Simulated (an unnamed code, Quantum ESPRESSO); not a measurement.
# Bands by layer and vacuum level of monolayer T-MoS2, part 6 of 6

How far below the vacuum do the levels of monolayer T-MoS2 lie, and where along the normal do they sit?

The unnamed code and Quantum ESPRESSO 7.5; DFT, PBE, plane-wave PAW, default files, scalar-relativistic (the session's first sound run).

So far, work function, upper face (eV): step 3 (relaxing the atoms, PBE) 5.09; step 4 (bands by layer, PBE) 5.09; step 5 (with spin–orbit coupling, PBE spin-orbit) 5.10; step 7 (Quantum ESPRESSO: planar potential) 5.09.

## 9. Quantum ESPRESSO: bands

Level of this step: DFT, PBE, plane waves, ultrasoft GBRV pseudopotentials, scalar-relativistic (Quantum ESPRESSO).

The bands are solved at chosen points on the fixed potential, and their plane-wave coefficients give each state's share by layer.

The input, bands.in:

```
&control
  calculation = 'bands'
  prefix = 'pes'
  outdir = './tmp'
  pseudo_dir = './pp'
  verbosity = 'high'
/
&system
  ibrav = 0
  nat = 3
  ntyp = 2
  ecutwfc = 40.0
  ecutrho = 200.0
  occupations = 'smearing'
  nbnd = 21
  smearing = 'fd'
  degauss = 0.00147
/
&electrons
  conv_thr = 3e-09
  mixing_beta = 0.3
  electron_maxstep = 120
  mixing_mode = 'local-TF'
  diago_full_acc = .true.
/
ATOMIC_SPECIES
S 32.0600 s_pbe_v1.4.uspp.F.UPF
Mo 95.9500 mo_pbe_v1.uspp.F.UPF
CELL_PARAMETERS angstrom
 3.171000000 0.000000000 0.000000000
 -1.585500000 2.746166555 0.000000000
 0.000000000 0.000000000 18.057498333
ATOMIC_POSITIONS crystal
S 0.333333333 0.666666667 0.587996587
Mo 0.666666667 0.333333333 0.500000000
S -0.000000000 0.000000000 0.412003413
K_POINTS crystal
48
 0.33333333 0.33333333 0.00000000 1
 0.31666667 0.31666667 0.00000000 1
 0.30000000 0.30000000 0.00000000 1
 0.28333333 0.28333333 0.00000000 1
 0.26666667 0.26666667 0.00000000 1
 0.25000000 0.25000000 0.00000000 1
 ! [... 40 more points ...]
 0.36666667 0.26666667 0.00000000 1
 0.35000000 0.30000000 0.00000000 1
```

Run with:

```console
> OMP_NUM_THREADS=1 mpirun -n 8 pw.x -nk 8 -in bands.in > bands.out
```

Numbers of over 12 decimals in the logs are rounded to 6 here.

Log:

```text
[banner, memory and clock lines left out]
Program PWSCF v.7.5 starts

          URL

     Atomic positions and unit cell read from directory:
     ./tmp/pes.save/

     Message from routine setup:
     using ibrav=0 with symmetry is DISCOURAGED, use correct ibrav instead

     G-vector sticks info

     bravais-lattice index     =            0
     lattice parameter (alat)  =       5.9923  a.u.
     unit-cell volume          =    1061.1513 (a.u.)^3
     number of atoms/cell      =            3
     number of atomic types    =            2
     number of electrons       =        26.00
     number of Kohn-Sham states=           21
     kinetic-energy cutoff     =      40.0000  Ry
     charge density cutoff     =     200.0000  Ry
     Exchange-correlation= SLA  PW   PBE  PBE
                           (   1   4   3   4   0   0   0)

     celldm(1)=   5.992322  celldm(2)=   0.000000  celldm(3)=   0.000000
     celldm(4)=   0.000000  celldm(5)=   0.000000  celldm(6)=   0.000000

     crystal axes: (cart. coord. in units of alat)
               a(1) = (   1.000000   0.000000   0.000000 )
               a(2) = (  -0.500000   0.866025   0.000000 )
               a(3) = (   0.000000   0.000000   5.694575 )

     reciprocal axes: (cart. coord. in units 2 pi/alat)
               b(1) = (  1.000000  0.577350 -0.000000 )
               b(2) = (  0.000000  1.154701  0.000000 )
               b(3) = (  0.000000 -0.000000  0.175606 )

     PseudoPot. # 1 for S  read from file:
     ./pp/s_pbe_v1.4.uspp.F.UPF
     Pseudo is Ultrasoft + core correction, Zval =  6.0
     Generated by new atomic code, or converted to UPF format
     Using radial grid of  907 points,  6 beta functions with:
                l(1) =   0
                l(2) =   0
                l(3) =   1
                l(4) =   1
                l(5) =   2
                l(6) =   2
     Q(r) pseudized with  8 coefficients,  rinner =    1.300   1.300   1.300
                                                       1.300   1.300

     PseudoPot. # 2 for Mo read from file:
     ./pp/mo_pbe_v1.uspp.F.UPF
     Pseudo is Ultrasoft + core correction, Zval = 14.0
     Generated by new atomic code, or converted to UPF format
     Using radial grid of  889 points,  6 beta functions with:
                l(1) =   0
                l(2) =   0
                l(3) =   1
                l(4) =   1
                l(5) =   2
                l(6) =   2
     Q(r) pseudized with  6 coefficients,  rinner =    1.000   1.000   1.000
                                                       1.000   1.000

     atomic species   valence    mass     pseudopotential
     S                 6.00    32.06000     S ( 1.00)
     Mo               14.00    95.95000     Mo( 1.00)

     12 Sym. Ops., with inversion, found ( 6 have fractional translation)

                                    s                        frac. trans.

      isym =  1     identity

 cryst.   s( 1) = (     1          0          0      )
                  (     0          1          0      )
                  (     0          0          1      )

 cart.    s( 1) = (  1.0000000 -0.0000000  0.0000000 )
                  (  0.0000000  1.0000000  0.0000000 )
                  (  0.0000000  0.0000000  1.0000000 )

      isym =  2     180 deg rotation - cart. axis [1,0,0]

 cryst.   s( 2) = (     1          0          0      )    f =( -0.3333333 )
                  (    -1         -1          0      )       (  0.3333333 )
                  (     0          0         -1      )       (  0.0000000 )

 cart.    s( 2) = (  1.0000000 -0.0000000  0.0000000 )    f =( -0.5000000 )
                  (  0.0000000 -1.0000000  0.0000000 )       (  0.2886751 )
                  (  0.0000000  0.0000000 -1.0000000 )       (  0.0000000 )

      isym =  3     120 deg rotation - cryst. axis [0,0,1]

 cryst.   s( 3) = (     0          1          0      )
                  (    -1         -1          0      )
                  (     0          0          1      )

 cart.    s( 3) = ( -0.5000000 -0.8660254  0.0000000 )
                  (  0.8660254 -0.5000000  0.0000000 )
                  (  0.0000000  0.0000000  1.0000000 )

      isym =  4     120 deg rotation - cryst. axis [0,0,-1]

 cryst.   s( 4) = (    -1         -1          0      )
                  (     1          0          0      )
                  (     0          0          1      )

 cart.    s( 4) = ( -0.5000000  0.8660254  0.0000000 )
[...]
isym =  5     180 deg rotation - cryst. axis [0,1,0]

 cryst.   s( 5) = (    -1         -1          0      )    f =( -0.3333333 )
                  (     0          1          0      )       (  0.3333333 )
                  (     0          0         -1      )       (  0.0000000 )

 cart.    s( 5) = ( -0.5000000 -0.8660254  0.0000000 )    f =( -0.5000000 )
                  ( -0.8660254  0.5000000  0.0000000 )       (  0.2886751 )
                  (  0.0000000  0.0000000 -1.0000000 )       (  0.0000000 )

      isym =  6     180 deg rotation - cryst. axis [1,1,0]

 cryst.   s( 6) = (     0          1          0      )    f =( -0.3333333 )
                  (     1          0          0      )       (  0.3333333 )
                  (     0          0         -1      )       (  0.0000000 )

 cart.    s( 6) = ( -0.5000000  0.8660254  0.0000000 )    f =( -0.5000000 )
[...]
Crystallographic axes

     site n.     atom                  positions (cryst. coord.)
         1        S      tau(   1) = (  0.3333333  0.6666667  0.5879966  )
         2        Mo     tau(   2) = (  0.6666667  0.3333333  0.5000000  )
         3        S      tau(   3) = (  0.0000000  0.0000000  0.4120034  )

     number of k points=    48  Fermi-Dirac smearing, width (Ry)=  0.0015
                       cart. coord. in units 2pi/alat
        k(    1) = (   0.3333333   0.5773503   0.0000000), wk =   0.0416667
        k(    2) = (   0.3166667   0.5484828   0.0000000), wk =   0.0416667
        k(    3) = (   0.3000000   0.5196152   0.0000000), wk =   0.0416667
        k(    4) = (   0.2833333   0.4907477   0.0000000), wk =   0.0416667
        k(    5) = (   0.2666667   0.4618802   0.0000000), wk =   0.0416667
        k(    6) = (   0.2500000   0.4330127   0.0000000), wk =   0.0416667
        k(    7) = (   0.2333333   0.4041452   0.0000000), wk =   0.0416667
        k(    8) = (   0.2166667   0.3752777   0.0000000), wk =   0.0416667
        k(    9) = (   0.2000000   0.3464102   0.0000000), wk =   0.0416667
        k(   10) = (   0.1833333   0.3175426   0.0000000), wk =   0.0416667
[...]
cryst. coord.
[...]
k(   44) = (   0.4166667   0.1666667   0.0000000), wk =   0.0416667
        k(   45) = (   0.4000000   0.2000000   0.0000000), wk =   0.0416667
        k(   46) = (   0.3833333   0.2333333   0.0000000), wk =   0.0416667
        k(   47) = (   0.3666667   0.2666667   0.0000000), wk =   0.0416667
        k(   48) = (   0.3500000   0.3000000   0.0000000), wk =   0.0416667

     Dense  grid:    50859 G-vectors     FFT dimensions: (  27,  27, 160)

     Smooth grid:    36101 G-vectors     FFT dimensions: (  27,  27, 144)

     The potential is recalculated from file :
     ./tmp/pes.save/charge-density

     negative rho (up, down):  2.462E-03 0.000E+00
     Starting wfcs are   21 randomized atomic wfcs

     Band Structure Calculation
     Davidson diagonalization with overlap

     Computing kpt #:     1  of     6 on this pool

     Computing kpt #:     2  of     6 on this pool

     Computing kpt #:     3  of     6 on this pool

     Computing kpt #:     4  of     6 on this pool

     Computing kpt #:     5  of     6 on this pool

     Computing kpt #:     6  of     6 on this pool

     ethr =  1.15E-11,  avg # of iterations = 61.5

     End of band structure calculation

          k = 0.3333 0.5774 0.0000 (  4590 PWs)   bands (ev):

   -61.3183 -35.5877 -35.5877 -35.3170 -12.2831 -12.2831  -5.1724  -5.1724
    -4.9660  -3.4375  -3.4375  -3.3005   0.9316   0.9316   1.3305   3.6877
     3.6877   7.0879   8.7048   8.7048   9.1289

          k = 0.3167 0.5485 0.0000 (  4576 PWs)   bands (ev):

   -61.3184 -35.6056 -35.5677 -35.3174 -12.3315 -12.2499  -5.3112  -5.1619
    -4.7962  -3.5814  -3.3731  -3.2181   0.8228   0.9347   1.4464   3.4433
     3.9283   7.1057   8.5587   8.5735   9.3817

          k = 0.3000 0.5196 0.0000 (  4574 PWs)   bands (ev):

   -61.3190 -35.6195 -35.5473 -35.3184 -12.3851 -12.2456  -5.4584  -5.1380
    -4.5472  -3.7309  -3.3450  -3.0875   0.7312   0.8259   1.6698   3.2011
     4.1545   7.1580   8.3099   8.3861   9.7525

          k = 0.2833 0.4907 0.0000 (  4578 PWs)   bands (ev):

   -61.3199 -35.6286 -35.5267 -35.3203 -12.4432 -12.2751  -5.5413  -5.1087
    -4.2879  -3.8426  -3.3609  -2.9384   0.6567   0.7010   1.8847   2.9789
     4.3427   7.2382   8.0769   8.2125   9.3745

          k = 0.2667 0.4619 0.0000 (  4570 PWs)   bands (ev):

   -61.3213 -35.6326 -35.5063 -35.3230 -12.5049 -12.3405  -5.5513  -5.0841
    -4.0278  -3.9003  -3.4235  -2.7739   0.5730   0.5977   2.0503   2.7949
     4.4693   7.3320   7.8979   8.0574   8.9268

          k = 0.2500 0.4330 0.0000 (  4558 PWs)   bands (ev):

[...]
4.5159   7.4143   7.7656   7.9026   8.5686

          k = 0.2333 0.4041 0.0000 (  4550 PWs)   bands (ev):

[...]
4.4774   7.4253   7.6388   7.7254   8.3212

          k = 0.2167 0.3753 0.0000 (  4550 PWs)   bands (ev):

[...]
4.3636   7.2054   7.4608   7.7099   8.0810

          k = 0.2000 0.3464 0.0000 (  4526 PWs)   bands (ev):

[...]
4.1927   6.8728   7.2129   7.7908   7.8256

          k = 0.1833 0.3175 0.0000 (  4526 PWs)   bands (ev):

[...]
3.9847   6.5352   6.9223   7.5010   7.9783

[...]
k = 0.4167 0.4330 0.0000 (  4574 PWs)   bands (ev):

[...]
4.5382   6.6741   7.2027   8.9531   9.1091

          k = 0.4000 0.4619 0.0000 (  4578 PWs)   bands (ev):

[...]
4.4341   7.0819   7.2344   8.9127   9.4050

          k = 0.3833 0.4907 0.0000 (  4576 PWs)   bands (ev):

[...]
-4.2134  -3.6566  -3.6152  -2.7993   0.2445   1.3074   1.7115   3.1108
     4.2971   7.2044   7.5100   8.8906   9.5449

          k = 0.3667 0.5196 0.0000 (  4586 PWs)   bands (ev):

   -61.3188 -35.6250 -35.5435 -35.3181 -12.4091 -12.2042  -5.5445  -5.1375
    -4.4872  -3.6164  -3.5504  -2.9842   0.4910   1.1841   1.5576   3.2544
     4.1247   7.1501   7.9483   8.8641   9.5213

          k = 0.3500 0.5485 0.0000 (  4578 PWs)   bands (ev):

   -61.3184 -35.6069 -35.5667 -35.3173 -12.3386 -12.2406  -5.3288  -5.1647
    -4.7786  -3.5254  -3.4713  -3.1746   0.7380   1.0545   1.4120   3.4553
     3.9190   7.1049   8.3798   8.8071   9.3131

     XML data file, pseudopotentials, collected wavefunctions

```

A(k,E), total over k along the path and E. Zero: Fermi level.

Ten even steps from '0' (0.02 eV⁻¹) to '9' (4.53 eV⁻¹), each cell a mean:
```
510000221246664333364322310015
022000146431003312310000023320
002333210000000121000001100000
002332000000000000000233333100
231001320000000001145433333432
631000024310001345531000000136
246533333465356421000000000032
000133100002531000000000001300
000001333337984320000000022000
000000001154135323311222310000
000000233420002344466533100000
000013102520002423320112310000
001320145113331120023333353200
233113531111111243211100013232
854563122236663213123333334668
025543210130002201223321123410
131003423200000133430024431131
843355452000000013333332233347
233310001320001321123000000132
000000000012331000001310013200
000000000000000000000023320000
000000000000000000000000000000
```
Columns: k along the path (Å⁻¹) from 0 to 3.13; rows upwards: E (eV) from -7.7 to 3.36.

Peaks of A(k,E) at the labelled points: for each region the eleven nearest the zero at most, each over 6 % of that point's highest, and the highest may be left out; weight and spread sum the levels within three half widths or 0.3 eV, so near peaks share levels. Peaks of the spectral function, the first 40 of 58 rows:

```
point  weight on  E (eV)  A (1/eV)  weight near the peak  rms spread of levels (eV)
    K      total   -5.64     6.982                     3                      0.097
    K      total   -5.46     4.509                     3                      0.097
    K      total    -3.9     7.531                     3                      0.065
    K      total    0.46     6.531                     2                          0
    K      total    0.86     3.577                     1                          0
    K      total    3.22     6.376                     2                          0
    K        top   -5.64     1.899                 0.861                        0.1
    K        top   -5.44     1.392                 0.861                        0.1
    K        top   -3.88     2.149                 0.923                      0.068
    K        top    0.46     1.236                 0.386                          0
    K        top    0.86     0.264                 0.058                          0
    K        top    3.22     1.295                 0.406                          0
    K     middle   -5.64     0.813                 0.295                      0.078
    K     middle    -3.9     1.651                 0.527                      0.023
    K     middle    0.46     2.664                 0.812                          0
    K     middle    0.86     1.725                 0.493                          0
    K     middle    3.22     1.857                 0.582                          0
    Γ      total    -6.4     3.196                     1                          0
    Γ      total   -3.82     6.422                     2                          0
    Γ      total   -3.02     3.312                     1                          0
    Γ      total   -0.92     8.672                     3                      0.036
    Γ      total   -0.18      6.52                     2                          0
    Γ      total     3.2     6.441                     2                          0
    Γ        top    -6.4     0.672                  0.21                          0
    Γ        top   -3.82     0.908                  0.28                          0
    Γ        top   -3.02     0.986                 0.304                          0
    Γ        top   -0.96     1.027                 0.346                      0.036
    Γ        top   -0.18     2.412                 0.754                          0
    Γ        top     3.2     2.238                 0.698                          0
    Γ     middle    -6.4     1.169                 0.366                          0
    Γ     middle   -3.82     2.447                 0.768                          0
    Γ     middle   -3.02     0.254                 0.065                          0
    Γ     middle   -0.92     3.264                 1.101                      0.029
    Γ     middle     3.2     1.193                 0.374                          0
    M      total   -5.26     3.421                     1                          0
    M      total   -4.88     3.463                     1                          0
    M      total   -4.02      3.29                     1                          0
    M      total   -2.84     3.303                     1                          0
    M      total   -2.14     3.359                     1                          0
    M      total   -1.58     3.321                     1                          0
```

Levels are drawn here with a half width of 0.1 eV, so heights of A(k,E) don't compare between steps with other widths.

## 10. The programs side by side

Same cell, functional and SCF mesh; potentials, basis and cutoffs are each program's own. Levels count from each run's own zero.

```
                      quantity  unnamed    QE
work function, upper face (eV)    5.09   5.09
               level at K (eV)   -3.77  -3.77
               level at K (eV)    0.47   0.47
               level at K (eV)    0.86   0.87
               level at K (eV)    3.22   3.22
               level at Γ (eV)   -3.01  -3.02
               level at Γ (eV)   -0.98  -0.98
               level at Γ (eV)   -0.91  -0.90
               level at Γ (eV)   -0.18  -0.19
               level at M (eV)   -2.13  -2.13
               level at M (eV)   -1.57  -1.58
               level at M (eV)    1.13   1.12
               level at M (eV)    1.81   1.82
```

## 11. What came out

| Property | Result |
| --- | --- |
| work function | 5.09 eV |

In words: The Fermi level of monolayer T-MoS2 lies 5.09 eV below the vacuum. At 21.2 eV the valence spectrum has its highest listed peaks within 10.8 eV at 1.1 eV (Mo 4d), 1.9 eV (Mo 4d), 2.8 eV (S 3p), 4.0 eV (Mo 4d) and 5.5 eV (Mo 4d). At 1486.7 eV the valence spectrum has its highest listed peaks within 13 eV at 1.1 eV (Mo 4d), 1.9 eV (Mo 4d), 2.8 eV (mixed, Mo 4d leading), 4.0 eV (Mo 4d) and 5.5 eV (Mo 4d), and the deeper S 3s line at 13.2 eV is higher still. The shell named is the one with most of the intensity, cross sections included, not always the one with most states there. In the main run, from 1486.7 eV towards hard X-rays the S 3s share grows by 31 points, as its cross section falls more slowly with photon energy than those of the shells it gains on. With spin-orbit coupling on, the work function stays within 0.02 eV. The plane-wave programs agree on the work function, upper face to 0.01 eV. Over the 12 levels in this table, those of QE differ from the unnamed code's by 0.001 eV on average and 0.004 eV at most, matching each to the nearest level within 0.3 eV. The run has no spin polarisation and ends without a clear gap; magnetic or distorted states weren't searched for. This polytype is metastable: the H form is the stable one, and the T form distorts to T′ in a doubled cell. The in-plane lattice is the parent's, not this functional's own. Small or evenly spaced maxima in the DOS and spectra can be ripples of the k-mesh.

[Logs are printed without paths, hosts, clocks, repeated set-up lines and the standing remarks that a program may print on its own settings, such as how far it seeks lower states.]

[Hosts, paths, dates, database ids (printed as entryN), source tags and the programs' standing remarks are cut or masked in the printed files.]

[Maps of the electrostatic potential energy from the unnamed code leave out the sawtooth potential of an applied field or a dipole correction, so their vacuum need not be flat; work functions include it.]
